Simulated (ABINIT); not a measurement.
NiO2 (P-3m1), treated twice.

```xyz
3
Lattice="2.7988 0.0000 0.0000 -1.3994 2.4238 0.0000 0.0000 0.0000 4.6183" Properties=species:S:1:pos:R:3 pbc="T T T"
Ni    0.0000    0.0000    2.3091
O     1.3994    0.8079    3.2607
O     0.0000    1.6159    1.3576
```

The cell and positions are those that the Materials Project relaxed with its own functionals (PBE, PBE+U or r2SCAN), kept fixed.

The first (ABINIT, G0W0 on LDA, norm-conserving files, 3×3×2 mesh, 27 bands, screening to 87.1 eV, Godby-Needs plasmon pole) moved the gap on the mesh from 1.12 eV to 2.12 eV.

Q: What gap does the second give (ABINIT, self-consistent COHSEX on LDA, norm-conserving files, 3×3×2 mesh, 27 bands, screening to 87.1 eV, static, carried to self-consistency)?

3.60 eV, that is +1.48 eV from the first. The static self-energy lacks the factor Z, and iterating it weakens the screening, so it overshoots.

A denser mesh or path gives a starting gap of 0.87 eV: the GW mesh misses a band edge, so its gaps are not the fundamental one.

The 3×3×2 mesh is coarse for this cell, which bears on the long-range parts of exchange and screening.

Wall times in the study that this comes from, which may hold more runs than are used here (ABINIT, LDA, NiO2, 3 atoms, cutoff 45 Ha), all on 4 MPI ranks of Arm Neoverse N1, shared host:

| run | k-mesh | bands | screening cutoff | frequencies | runs | wall time |
| --- | --- | --- | --- | --- | --- | --- |
| SCF | 9×9×4 | – | – | – | 1 | 39 s |
| states at fixed density | 3×3×2 | 31 | – | – | 1 | 6.8 s |
| screening | 3×3×2 | 27 | 3.2 Ha | plasmon pole | 1 | 4.7 s |
| G0W0 self-energy | 3×3×2 | 27 | 3.2 Ha | plasmon pole | 1 | 4.1 s |
| self-consistent COHSEX self-energy, one cycle | 3×3×2 | 27 | 3.2 Ha | – | 9 | 20 to 21 s each |
| screening, one cycle | 3×3×2 | 27 | 3.2 Ha | – | 16 | 3.8 to 4 s each |

Each time is that of one step. Some steps read the files of earlier runs, which need not all be listed here.

[Paths, hosts, dates, memory and timing lines, banners, echoed tables and standing remarks are left out of the program output.]

[Logs are printed without paths, hosts, clocks, repeated set-up lines and the standing remarks that a program may print on its own settings, such as how far it seeks lower states.]

[Runs of the session that timed out or met a known fault of the program may be left out.]

[Hosts, paths, dates, database ids (printed as entryN), source tags and the programs' standing remarks are cut or masked in the printed files.]

[G0W0 gaps are taken among the corrected bands and points alone; a level outside them can change the order at an edge.]

[Where the unnamed code stands beside ABINIT at settings called matched, ABINIT's density can come from a denser mesh and the files from another edition; pairs whose starting gaps differed by over 0.03 eV were left out, so agreement reads better than it is.]
